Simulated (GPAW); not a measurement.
Computed results, one entry a study.

```json
{"subject": "K on a Na site in NaTiS2: the K K absorption edge", "lattice_ang": [[-3.469, 6.0085, 0.0], [-3.469, -6.0085, 0.0], [0.0, 4.0057, 6.86]], "atoms": [["Ti", 0.9992, 0.0009, 0.9988], ["Ti", 0.0004, 0.5013, 0.9996], ["Ti", 0.5002, 0.5004, 1.0], ["Ti", 0.5004, 0.0005, 0.0002], ["S", 0.2624, 0.7383, 0.2135], ["S", 0.2579, 0.2329, 0.2068], ["S", 0.7674, 0.2347, 0.2081], ["S", 0.7678, 0.7438, 0.2075], ["S", 0.7379, 0.2625, 0.7867], ["S", 0.7405, 0.7662, 0.7914], ["S", 0.2332, 0.7678, 0.7918], ["S", 0.2335, 0.2595, 0.7911], ["K", 0.5, 0.5009, 0.4979], ["Na", 0.5, 0.0005, 0.5001], ["Na", 0.0002, 0.0002, 0.5], ["Na", 0.9999, 0.5001, 0.5002]], "method": "X-ray absorption from dipole matrix elements to empty bands, plane-wave PAW PBE (and 2 further levels or steps)", "program": "GPAW 26.7.0", "settings_of_one_run": "absorber element K, edge K, core hole XCH, cutoff 400 eV, 3×3×2 k-mesh, smearing width 0.1 eV, charge keyword -1 e, hole distance 6.938 Å, k mesh spectrum 3×3×3, empty bands 155, core width tabulated 0.74 eV", "cost": "7 runs, 17 min in all on 4 MPI ranks of Arm Neoverse V2, shared host (the runs of this entry)", "notes": "The mesh is coarse (0.36 Å⁻¹ between points), so small maxima may be mesh ripples.", "results": {"absorber_and_edge": "K K, atom 13 of the ground-state input (counted from 1)", "surroundings": "3 S at 2.85 Å and 3 S at 2.86 Å (distorted octahedral; the defect atom itself)", "highest_intensity_below_24_ev": "19.8 eV above the zero, height 1.62", "photon_energy_of_the_zero_with_the_added_terms": "3602.1 eV (raw 3621.9 eV; uncertain by a few eV)"}}
```

[Logs are printed without paths, hosts, clocks, repeated set-up lines and the standing remarks that a program may print on its own settings, such as how far it seeks lower states.]

[Hosts, paths, dates, database ids (printed as entryN), source tags and the programs' standing remarks are cut or masked in the printed files.]

[Lists of maxima count a maximum above −3 eV only where it reaches 4 % of the highest in the window and stands out from its surroundings by 2 % of it (1.5 % where it reaches 55 %); shoulders and weaker maxima are passed over, and of the rest the first, up to two pre-edge ones and the few strongest are named.]
